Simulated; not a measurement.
# PbSe (Clausthalite, Fm-3m) under biaxial strain in the (001) plane, part 2 of 3

Aim: how do the optical modes of PbSe (Clausthalite, Fm-3m) shift and split under this strain?

DFT PBE, scalar-relativistic, plane waves, PAW; PAW set soft_1.

So far. Step 3 (Tight relaxation): The forces vanish by symmetry and the pressure is 0.004 GPa, within the tolerances set. The cell now holds 30.05 Å³/atom.

In doubt: the program warns that the response may not be converged on this k-mesh (step 4), which bears on the force constants and all frequencies.

## 4. Modes at rest

The modes at rest are the reference of the series, and the response to a field gives the dielectric tensor and the Born charges.

File input.yaml:

```yaml
crystal:
  lattice:
    - [0.0, 3.1088987797, 3.1088987797]
    - [3.1088987797, 0.0, 3.1088987797]
    - [3.1088987797, 3.1088987797, 0.0]
  atoms:
    - { symbol: Se, position: [0.5, 0.5, 0.5] }
    - { symbol: Pb, position: [0.0, 0.0, 0.0] }
kpoints:
  mp_grid: { grid: [16, 16, 16] }
hamiltonian:
  xc: pbe
  pseudopotentials: { kind: paw, paw: { folder: soft_1 } }
scf:
  occupations: { method: fixed }
output:
  eigenvalues: true
phonons:
  method: dfpt
  dielectric: true
  rigid_motions: translations
```

On the command line:

```bash
> dft run input.yaml --threads 4 --pin off --max-ram 10240MiB --backend cpu --events-out ev --progress --plain --runs-dir out
```

Numbers of over 12 decimals in the logs are rounded to 6 here.

Output:

```text
[...]
Crystal: 2 atoms, lattice volume = 60.097 Å³
Basis set: ecut = 420 eV, 1211 PW (Γ), exchange–correlation on 60×60×60 points (8 copies of the dense FFT grid, shifted against one another)
Bands: 19, of which v1, the nominal top of the filled ones, is band 15 counted from 1 (14 counted from 0)
Symmetry: 48 space group operations
k-points: 349 of 4096 (irreducible under 8 space group operations, time reversal used)
[...]
SCF iter   1: F=—  HF=-17379.154922 eV  |F-HF|=—  |Δ(HF+E_count)|=         —  Δρ=2.14e-2  dr2=4.64e-1  ethr=3.10e-3  ⟨swp⟩=5.0  Hψ=27525  notcnv=0  defer=561
[...]
SCF iter   9: F=-17379.051282 eV  HF=-17379.051282 eV  |F-HF|=3.64e-12  |Δ(HF+E_count)|=  6.98e-10  Δρ=1.21e-7  dr2=8.86e-12  ethr=1.00e-12  ⟨swp⟩=8.6  Hψ=40107  notcnv=0
SCF 1 converged in 9 iterations: F = -17379.051282 eV  dr2 = 8.86e-12
[...]
DFPT response loops at Γ: preconditioner auto → none (the input reference at scf.mixing.eps_inf says where Resta's filter doesn't serve); β = 0.50; Broyden in place of MSR1
── the response to a field inside a basis, on 16×16×16 k-points: an SCF that follows is theirs, and a resumed run solves both again ──
Bands: 16, of which v1, the nominal top of the filled ones, is band 15 counted from 1 (14 counted from 0)
k-points: 408 of 4096 (irreducible under 12 space group operations)
[...]
Eigensolver: Dense (408 Hₖ)
SCF iter   1: F=—  HF=-17379.046947 eV  |F-HF|=—  |Δ(HF+E_count)|=         —  Δρ=9.79e-5  dr2=1.33e-6  ethr=1.00e-1
[...]
SCF iter   3: F=-17379.046949 eV  HF=-17379.046949 eV  |F-HF|=7.28e-12  |Δ(HF+E_count)|=   5.13e-7  Δρ=1.10e-5  dr2=4.10e-8  ethr=1.13e-9
SCF 1 converged in 3 iterations: F = -17379.046949 eV  dr2 = 4.10e-8
[...]
WARN: field response: ε∞ stands inside a basis, on 16×16×16 points; the force constants stand on the 16×16×16 k-mesh, whose period is 13.65 times the interband length at k = (0.0000, 0.0000, -0.5000), direct gap 0.440 eV, under 14: take them and everything formed from them as unconverged, and compare with a denser kpoints.mp_grid
SCF converged after 9 iterations
Free energy (F): -17379.051282 eV
[...]
Internal energy: -17379.051282 eV  (E = F + TS)
E sigma→0 (E₀):  -17379.051282 eV
Fermi energy:    8.178268 eV
[...]
--- Band table (eV; the first three rows and the last of 349) ---
  k-point 0: bands = [... 11 lower, 1.8350, 6.5437, 6.5437, 6.5437, 12.8218, 12.8218, 12.8218, 14.8357]
  k-point 1: bands = [... 11 lower, 1.7469, 6.5531, 6.5531, 6.6048, 12.5013, 12.6413, 12.6413, 14.7634]
  k-point 2: bands = [... 11 lower, 1.5029, 6.5815, 6.5815, 6.7694, 11.8217, 12.2062, 12.2062, 14.6467]
  k-point 348: bands = [... 11 lower, 0.3597, 4.3288, 4.3288, 7.5077, 10.1402, 13.1277, 13.1277, 15.8628]
--- Phonons (Γ-DFPT): 2 representative perturbations + reference, on 349 of 4096 k-points (Σ response iterations 6) ---
  k mesh reduced under 8 symmetry operations, with k and −k counted as one. Each operation leaves every solved perturbation unchanged. A smaller set is not considered because the run solves the response to a homogeneous field
  ASR residual: 2.174e-4 → 0.000e0 eV/Å²; symmetrization residual: 2.465e-6 eV/Å²
  ASR residual per site (eV/Å²): 2.88e-5 2.17e-4
  Γ frequencies (cm⁻¹): 0.00 0.00 0.00 31.06 31.06 31.06
  ε∞ (high-frequency dielectric tensor):
       20.038891    -0.000000     0.000000
       -0.000000    20.038891     0.000000
        0.000000     0.000000    20.038891
  ε⁰ (static dielectric tensor: ions relaxed, cell fixed):
      364.250048     0.000000    -0.000000
        0.000000   364.250048     0.000000
       -0.000000     0.000000   364.250048
  ε⁰ − ε∞ (ionic part):
      344.211157     0.000000    -0.000000
        0.000000   344.211157     0.000000
       -0.000000     0.000000   344.211157
  softest optical mode at Γ: 31.06 cm⁻¹; the repairs (sum rule, projections) moved no ω² at Γ by more than (0.58 cm⁻¹)²
  Born effective charges Z* (e; rows j = field, columns β = displacement):
    site 0:
        -4.81533   -0.00000   -0.00000
         0.00000   -4.81533   -0.00000
         0.00000    0.00000   -4.81533
    site 1:
         4.81533    0.00000    0.00000
        -0.00000    4.81533    0.00000
        -0.00000   -0.00000    4.81533
  Z* charge neutrality: 6.072e-4 e pre-enforcement
  solved inside a basis spanned on kpoints, on 16×16×16 k-points, its susceptibility summed on 20×20×20: ε∞ is read to err by 8.6e-2, Z* by 2.9e-2 e (field_mesh: kpoints solves on kpoints); Z* is corrected for what the basis lacks
  optical modes at Γ without the LO–TO term, one row a degenerate level:
      ω (cm⁻¹)  modes    IR ((D/Å)²/amu)
         31.06      3            28.0675
  optical modes at Γ + LO–TO along q̂ = [1.0000, 0.0000, 0.0000]:
      ω (cm⁻¹)  modes    IR ((D/Å)²/amu)
         31.06      2            18.7117
        132.42      1             9.3558
  optical modes at Γ + LO–TO along q̂ = [0.0000, 1.0000, 0.0000]:
      ω (cm⁻¹)  modes    IR ((D/Å)²/amu)
         31.06      2            18.7117
        132.42      1             9.3558
  optical modes at Γ + LO–TO along q̂ = [0.0000, 0.0000, 1.0000]:
      ω (cm⁻¹)  modes    IR ((D/Å)²/amu)
         31.06      2            18.7117
        132.42      1             9.3558
```

Wall time 88 s (4 threads of Arm Neoverse V2, shared host); peak memory 1.7 GiB; 5.7 min of CPU time.

This step gave:

- sum-rule residual before enforcement: 2.17e-4 eV/Å²
- miss of the charge sum rule: 6.07e-4 e
- estimated error of the dielectric tensor: 0.08564
- estimated error of the Born charges: 0.02892 e
- point group: m-3m
- highest optical mode at the zone centre (no LO-TO term): 31.06 cm⁻¹
- lowest optical zone-centre mode: 31.06 cm⁻¹
- mean high-frequency dielectric constant: 20.04
- largest Born charge (third of the trace): -4.815 e
- mean static dielectric constant: 364.2
- top of the zone-centre spectrum with the field: 132.4 cm⁻¹

Without the LO-TO term. Patterns of degenerate modes are one choice out of their space. The modes at Γ (shares of kinetic energy by element, %):

| mode | frequency (cm⁻¹) | symmetry | Se % | Pb % |
| --- | --- | --- | --- | --- |
| 1 | 0.0 | acoustic | 28 | 72 |
| 2 | 0.0 | acoustic | 28 | 72 |
| 3 | 0.0 | acoustic | 28 | 72 |
| 4 | 31.1 | T1u | 72 | 28 |
| 5 | 31.1 | T1u | 72 | 28 |
| 6 | 31.1 | T1u | 72 | 28 |

Displacements in mode 5 (31.1 cm⁻¹), the largest set to 1:
```
Se1  1.00  0.00  0.00
Pb2 -0.38  0.00  0.00
```

Optical modes at the zone centre, without and with the macroscopic field of the longitudinal modes; each column is sorted by frequency, so a row need not hold one and the same mode. Modes with and without the field, by row:

| rank among optical modes | no field (cm⁻¹) | q along (1, 0, 0) (cm⁻¹) |
| --- | --- | --- |
| 1 | 31.1 | 31.1 |
| 2 | 31.1 | 31.1 |
| 3 | 31.1 | 132.4 |

Born charge (rows field, columns displacement) (e), principal values of the symmetric part by kind of site:

| atom | atoms with these values | low | middle | high | mean |
| --- | --- | --- | --- | --- | --- |
| Se1 | 1 | -4.82 | -4.82 | -4.82 | -4.82 |
| Pb2 | 1 | 4.82 | 4.82 | 4.82 | 4.82 |

In full for Se1:

```
-4.82  0.00  0.00
 0.00 -4.82  0.00
 0.00  0.00 -4.82
```

High-frequency dielectric tensor:

```
20.04  0.00  0.00
 0.00 20.04  0.00
 0.00  0.00 20.04
```

Static dielectric tensor (ions relaxed, fixed cell):

```
364.2   0.0   0.0
  0.0 364.2   0.0
  0.0   0.0 364.2
```

Transverse modes. Infrared lines, with heights relative to the strongest:

| position (cm⁻¹) | label | relative intensity |
| --- | --- | --- |
| 31 | T1u | 100 |

Before it was imposed, the acoustic sum rule was missed by 2.2e-4 eV/Å² and the charge sum rule by 6.1e-4 e. Small misses are needed for a sound result but don't prove that mesh and cutoff are converged. The lowest optical mode is real, 31.1 cm⁻¹.

The log warns of the k mesh: “the force constants stand on the 16×16×16 k-mesh, whose period is 13.65 times the interband length at k = (0.0000, 0.0000, -0.5000), direct gap 0.440 eV, under 14: take them and everything formed from them as unconverged”. So the frequencies of this run count as unconverged too.

## 5. A member of the series: biaxial strain of +4 % in the (001) plane

The cell takes a biaxial strain of +4 % in the (001) plane. The strained lengths are held, while the rest of the cell and the atoms relax.

File input.yaml:

```yaml
crystal:
  lattice:
    - [0.0, 3.2332547309, 3.089198429]
    - [3.2332547309, 0.0, 3.089198429]
    - [3.2332547309, 3.2332547309, 0.0]
  atoms:
    - { symbol: Se, position: [0.5, 0.5, 0.5] }
    - { symbol: Pb, position: [0.0, 0.0, 0.0] }
  conventional_axes: [[-1, 1, 1], [1, -1, 1], [1, 1, -1]]
kpoints:
  mp_grid: { grid: [16, 16, 16] }
hamiltonian:
  xc: pbe
  pseudopotentials: { kind: paw, paw: { folder: soft_1 } }
scf:
  occupations: { method: gaussian, width: 0.02 }
output:
  forces: true
  stress: true
  eigenvalues: true
relax:
  adjacent_minimum: "off"
  f_tol: 0.001
  max_steps: 60
  cell: { stress_tol: 0.01, fix: [a, b, gamma] }
```

Output:

```text
[...]
Crystal: 2 atoms, lattice volume = 64.589 Å³
Basis set: ecut = 420 eV, 1259 PW (Γ), exchange–correlation on 60×60×64 points (8 copies of the dense FFT grid, shifted against one another)
Bands: 19, of which v1, the nominal top of the filled ones, is band 15 counted from 1 (14 counted from 0)
Symmetry: 16 space group operations
[...]
k-points: 349 of 4096
[...]
k-point 348: bands = [... 11 lower, -0.1350, 3.0348, 4.5701, 4.5701, 11.2288, 12.2007, 12.2007, 13.1220]
--- Relaxed structure (3 steps of the walk, 3 accepted, 1 SCFs on fresh bases) ---
[...]
cell:  # Å, volume = 64.4514 Å³
    - [0, 3.2332547309, 3.082638]
    - [3.2332547309, 0, 3.082638]
    - [3.2332547309, 3.2332547309, 0]
  atoms:
    - { symbol: Se, position: [0.500000, 0.500000, 0.500000] }
    - { symbol: Pb, position: [0, 0, 0] }
[key lines of the parts left out:]
SCF converged after 5 iterations
Free energy (F): -17378.987391 eV
Fermi energy:    7.436348 eV
P = ⅓ Tr σ = -2.5372 GPa (-25.372 kbar)
```

Run time: 19 s. Hardware: 4 threads; peak memory 0.65 GiB; 74 s of CPU time.

The steps of the relaxation:

| step | energy less that of the first step (eV) | largest force component (eV/Å) | pressure (GPa) | volume (Å³) |
| --- | --- | --- | --- | --- |
| 1 | 0.0000 | 0.0000 | -2.63 | 64.59 |
| 2 | -0.0001 | 0.0000 | -2.53 | 64.44 |
| 3 | -0.0001 | 0.0000 | -2.54 | 64.45 |
| 4* | -0.0001 | 0.0000 | -2.54 | 64.45 |

Relaxation steps marked * repeat the geometry before them on a plane-wave basis chosen anew for their cell, so energy and pressure can jump there.

Forces are held to the 16 operations that the run works with; a distortion that breaks them can't arise in this run.

| conventional cell, symmetrised | before | after | change |
| --- | --- | --- | --- |
| a (Å) | 4.573 | 4.573 | +0.0 % |
| b (Å) | 4.573 | 4.573 | +0.0 % |
| c (Å) | 6.178 | 6.165 | -0.2 % |
| volume (Å³/atom) | 32.29 | 32.23 | -0.2 % |

The relaxed structure:

```
Se Pb
1.0
     0.00000    3.23325    3.08264
     3.23325    0.00000    3.08264
     3.23325    3.23325    0.00000
Se Pb
1 1
Direct
  0.50000 0.50000 0.50000
  0.00000 0.00000 0.00000
```

Numbers from this step:

- pressure: -2.537 GPa
- gap on the k-mesh: 0.5673 eV
- volume per atom: 32.23 Å³

The forces vanish by symmetry.

## 6. Zone-centre modes of the member: biaxial strain of +4 % in the (001) plane

The zone-centre modes follow for biaxial strain of +4 % in the (001) plane, with the response to a field.

input.yaml, the sections that differ from step 5:

```yaml
crystal:
  lattice:
    - [0.0, 3.2332547309, 3.0826378833]
    - [3.2332547309, 0.0, 3.0826378833]
    - [3.2332547309, 3.2332547309, 0.0]
  atoms:
    - { symbol: Se, position: [0.5, 0.5, 0.5] }
    - { symbol: Pb, position: [0.0, 0.0, 0.0] }
scf:
  occupations: { method: fixed }
output:
  eigenvalues: true
phonons:
  method: dfpt
  dielectric: true
  rigid_motions: translations
# kpoints, hamiltonian: as in step 5
# relax: removed
```

Output:

```text
[...]
Crystal: 2 atoms, lattice volume = 64.451 Å³
Basis set: ecut = 420 eV, 1259 PW (Γ), exchange–correlation on 64×64×64 points (8 copies of the dense FFT grid, shifted against one another)
Bands: 19, of which v1, the nominal top of the filled ones, is band 15 counted from 1 (14 counted from 0)
Symmetry: 16 space group operations
k-points: 1098 of 4096 (irreducible under 2 space group operations, time reversal used)
[...]
SCF iter   1: F=—  HF=-17379.119664 eV  |F-HF|=—  |Δ(HF+E_count)|=         —  Δρ=2.19e-2  dr2=5.79e-1  ethr=3.10e-3  ⟨swp⟩=5.1  Hψ=85333  notcnv=0  defer=1749
[...]
SCF iter   9: F=-17378.987391 eV  HF=-17378.987391 eV  |F-HF|=2.18e-11  |Δ(HF+E_count)|=  8.80e-10  Δρ=1.20e-7  dr2=8.65e-12  ethr=1.00e-12  ⟨swp⟩=8.9  Hψ=133955  notcnv=0
SCF 1 converged in 9 iterations: F = -17378.987391 eV  dr2 = 8.65e-12
[...]
NSCF: frozen V_eff on 3 k-points
[...]
Bands: 16, of which v1, the nominal top of the filled ones, is band 15 counted from 1 (14 counted from 0)
k-points: 1088 of 4096 (irreducible under 4 space group operations)
[...]
Eigensolver: Dense (1088 Hₖ)
SCF iter   1: F=—  HF=-17378.983887 eV  |F-HF|=—  |Δ(HF+E_count)|=         —  Δρ=9.01e-5  dr2=1.16e-6  ethr=1.00e-1
[...]
SCF iter   3: F=-17378.983888 eV  HF=-17378.983888 eV  |F-HF|=2.60e-9  |Δ(HF+E_count)|=   4.07e-7  Δρ=9.53e-6  dr2=2.84e-8  ethr=9.99e-10
SCF 1 converged in 3 iterations: F = -17378.983888 eV  dr2 = 2.84e-8
[...]
SCF converged after 9 iterations
Free energy (F): -17378.987391 eV
[...]
Internal energy: -17378.987391 eV  (E = F + TS)
E sigma→0 (E₀):  -17378.987391 eV
Fermi energy:    7.152672 eV
[...]
--- Band table (eV; the first three rows and the last of 1098) ---
  k-point 0: bands = [... 11 lower, 0.7076, 5.5129, 5.9224, 5.9224, 11.3036, 11.3036, 12.3043, 13.8464]
  k-point 1: bands = [... 11 lower, 0.6383, 5.5478, 5.9255, 5.9473, 11.0685, 11.1609, 12.0794, 13.8278]
  k-point 2: bands = [... 11 lower, 0.4443, 5.6374, 5.9354, 6.0249, 10.5219, 10.8069, 11.5878, 13.7345]
  k-point 1097: bands = [... 11 lower, -0.1350, 3.0348, 4.5701, 4.5701, 11.2288, 12.2006, 12.2006, 13.1220]
[...]
ASR residual: 1.794e-4 → 0.000e0 eV/Å²; symmetrization residual: 2.648e-5 eV/Å²
  ASR residual per site (eV/Å²): 8.47e-5 1.79e-4
  Γ frequencies (cm⁻¹): -57.51 -57.51 0.00 0.00 0.00 33.48
  ε∞ (high-frequency dielectric tensor):
       17.461909     0.000000     0.000000
        0.000000    17.461909     0.000000
        0.000000     0.000000    20.258447
[...]
Born effective charges Z* (e; rows j = field, columns β = displacement):
    site 0:
        -4.51280    0.00000    0.00000
         0.00000   -4.51280    0.00000
         0.00000    0.00000   -5.37721
    site 1:
         4.51280    0.00000    0.00000
         0.00000    4.51280    0.00000
         0.00000    0.00000    5.37721
  Z* charge neutrality: 1.007e-3 e pre-enforcement
[...]
optical modes at Γ without the LO–TO term, one row a degenerate level:
      ω (cm⁻¹)  modes    IR ((D/Å)²/amu)
        -57.51      2            16.4344
         33.48      1            11.6666
  optical modes at Γ + LO–TO along q̂ = [1.0000, 0.0000, 0.0000]:
      ω (cm⁻¹)  modes    IR ((D/Å)²/amu)
        -57.51      1             8.2172
         33.48      1            11.6666
        110.75      1             8.2172
  optical modes at Γ + LO–TO along q̂ = [0.0000, 1.0000, 0.0000]:
      ω (cm⁻¹)  modes    IR ((D/Å)²/amu)
        -57.51      1             8.2172
         33.48      1            11.6666
        110.75      1             8.2172
  optical modes at Γ + LO–TO along q̂ = [0.0000, 0.0000, 1.0000]:
      ω (cm⁻¹)  modes    IR ((D/Å)²/amu)
        -57.51      2            16.4344
        142.05      1            11.6666
```

Run time: 5.7 min. Hardware: 4 threads; peak memory 4.8 GiB; 22 min of CPU time.

Numbers from this step:

| Quantity | Value |
| --- | --- |
| sum-rule residual before enforcement | 1.79e-4 eV/Å² |
| miss of the charge sum rule | 0.001007 e |
| estimated error of the dielectric tensor | 0.07685 |
| estimated error of the Born charges | 0.02741 e |
| point group | 4/mmm |
| highest optical mode at the zone centre (no LO-TO term) | 33.48 cm⁻¹ |
| lowest optical zone-centre mode | -57.51 cm⁻¹ |
| mean high-frequency dielectric constant | 18.39 |
| largest Born charge (third of the trace) | -4.801 e |
| top of the zone-centre spectrum with the field | 142.1 cm⁻¹ |

Without the LO-TO term. Patterns of degenerate modes are one choice out of their space. Modes at Γ, with each element's share of the kinetic energy (negative means imaginary):

| mode | frequency (cm⁻¹) | symmetry | Se % | Pb % |
| --- | --- | --- | --- | --- |
| 1 | -57.5 | Eu | 72 | 28 |
| 2 | -57.5 | Eu | 72 | 28 |
| 3 | 0.0 | acoustic | 28 | 72 |
| 4 | 0.0 | acoustic | 28 | 72 |
| 5 | 0.0 | acoustic | 28 | 72 |
| 6 | 33.5 | A2u | 72 | 28 |

Displacements in mode 2 (-57.5 cm⁻¹), the largest set to 1:
```
Se1  1.00  0.00  0.00
Pb2 -0.38  0.00  0.00
```

Displacements in mode 6 (33.5 cm⁻¹), the largest set to 1:
```
Se1  0.00  0.00  1.00
Pb2  0.00  0.00 -0.38
```

Transverse modes; imaginary modes are left out. Infrared lines, with heights relative to the strongest:

| position (cm⁻¹) | label | relative intensity |
| --- | --- | --- |
| 34 | A2u | 100 |

Without the LO-TO term the lowest optical mode is imaginary, 57.5i cm⁻¹, so the energy falls along it, and the highest lies at 33.5 cm⁻¹.

For the mean high-frequency dielectric constant, step 4 gave 20.0; this run, with strain 4 %, gives 18.4 (-8 %).

## 7. Relaxation of a member: biaxial strain of -4 % in the (001) plane

The cell takes a biaxial strain of -4 % in the (001) plane. The strained lengths are held, while the rest of the cell and the atoms relax.

File input.yaml:

```yaml
crystal:
  lattice:
    - [0.0, 2.9845428285, 3.1295161298]
    - [2.9845428285, 0.0, 3.1295161298]
    - [2.9845428285, 2.9845428285, 0.0]
  atoms:
    - { symbol: Se, position: [0.5, 0.5, 0.5] }
    - { symbol: Pb, position: [0.0, 0.0, 0.0] }
  conventional_axes: [[-1, 1, 1], [1, -1, 1], [1, 1, -1]]
kpoints:
  mp_grid: { grid: [16, 16, 16] }
hamiltonian:
  xc: pbe
  pseudopotentials: { kind: paw, paw: { folder: soft_1 } }
scf:
  occupations: { method: gaussian, width: 0.02 }
output:
  forces: true
  stress: true
  eigenvalues: true
relax:
  adjacent_minimum: "off"
  f_tol: 0.001
  max_steps: 60
  cell: { stress_tol: 0.01, fix: [a, b, gamma] }
```

Output:

```text
[...]
Crystal: 2 atoms, lattice volume = 55.752 Å³
Basis set: ecut = 420 eV, 1087 PW (Γ), exchange–correlation on 60×60×60 points (8 copies of the dense FFT grid, shifted against one another)
Bands: 19, of which v1, the nominal top of the filled ones, is band 15 counted from 1 (14 counted from 0)
Symmetry: 16 space group operations
[...]
k-points: 349 of 4096
[...]
k-point 348: bands = [... 11 lower, 2.1415, 4.2405, 6.0500, 6.0500, 13.1040, 15.1386, 15.2875, 15.2875]
--- Relaxed structure (3 steps of the walk, 3 accepted, 1 SCFs on fresh bases) ---
[...]
cell:  # Å, volume = 55.8793 Å³
    - [0, 2.9845428285, 3.136644]
    - [2.9845428285, 0, 3.136644]
    - [2.9845428285, 2.9845428285, 0]
  atoms:
    - { symbol: Se, position: [0.5, 0.5, 0.5] }
    - { symbol: Pb, position: [0, 0, 0] }
[key lines of the parts left out:]
SCF converged after 7 iterations
Free energy (F): -17378.962763 eV
Fermi energy:    9.529104 eV
P = ⅓ Tr σ = 4.3920 GPa (43.920 kbar)
```

It took 15 s on 4 threads; peak memory 0.62 GiB; 59 s of CPU time.

(Continued in part 3 of 3.)

[Logs are printed without paths, hosts, clocks, repeated set-up lines and the standing remarks that a program may print on its own settings, such as how far it seeks lower states.]

[Hosts, paths, dates, database ids (printed as entryN), source tags and the programs' standing remarks are cut or masked in the printed files.]
